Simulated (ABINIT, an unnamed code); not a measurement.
LiNbO3 (R3c), treated twice.

```
Li Nb O
1.0
     2.57580    1.48714    4.62300
    -2.57580    1.48714    4.62300
     0.00000   -2.97428    4.62300
Li Nb O
2 2 6
Direct
  0.28150 0.28150 0.28150
  0.78150 0.78150 0.78150
  0.00006 0.00006 0.00005
  0.50006 0.50006 0.50005
  0.11231 0.35836 0.71959
  0.71959 0.11231 0.35836
  0.35836 0.71959 0.11231
  0.21959 0.85836 0.61231
  0.85836 0.61231 0.21959
  0.61231 0.21959 0.85836
```

The cell and positions come from the Crystallography Open Database and are kept as given unless a step says otherwise.

The first (ABINIT, G0W0 on PBE, norm-conserving files, 4×4×4 mesh, 233 bands, screening to 141.5 eV, Godby-Needs plasmon pole) moved the gap on the mesh from 3.62 eV to 5.08 eV.

Q: What gap does the second give (ABINIT, one-shot COHSEX on PBE, norm-conserving files, 4×4×4 mesh, 233 bands, screening to 141.5 eV, static)?

5.79 eV, that is +0.71 eV from the first. The static limit lacks the factor Z and usually overshoots.

In the one-shot COHSEX run levels were corrected at 2 k points alone, so a gap called «on the mesh» is the least over those, and an edge elsewhere would be missed.

The many-body steps are scalar-relativistic: spin-orbit coupling is not in them.

Measured cost of this study's runs, whether or not they are used above (ABINIT, PBE, LiNbO3, 10 atoms, cutoff 37 Ha), all on 16 MPI ranks of Arm Neoverse V2, shared host:

| run | k-mesh | bands | screening cutoff | frequencies | wall time |
| --- | --- | --- | --- | --- | --- |
| SCF | 6×6×6 | – | – | – | 50 s |
| states at fixed density | 4×4×4 | 574 | – | – | 7.6 min |
| screening | 4×4×4 | 233 | 5.2 Ha | plasmon pole | 6.6 min |
| G0W0 self-energy | 4×4×4 | 233 | 5.2 Ha | plasmon pole | 44 s |
| one-shot COHSEX self-energy | 4×4×4 | 233 | 5.2 Ha | – | 8.1 s |

Each time is that of one step. Some steps read the files of earlier runs, which need not all be listed here.

[Paths, hosts, dates, memory and timing lines, banners, echoed tables and standing remarks are left out of the program output.]

[Logs are printed without paths, hosts, clocks, repeated set-up lines and the standing remarks that a program may print on its own settings, such as how far it seeks lower states.]

[Runs of the session that timed out or met a known fault of the program may be left out.]

[Hosts, paths, dates, database ids (printed as entryN), source tags and the programs' standing remarks are cut or masked in the printed files.]

[G0W0 gaps are taken among the corrected bands and points alone; a level outside them can change the order at an edge.]

[Where the unnamed code stands beside ABINIT at settings called matched, ABINIT's density can come from a denser mesh and the files from another edition; pairs whose starting gaps differed by over 0.03 eV were left out, so agreement reads better than it is.]
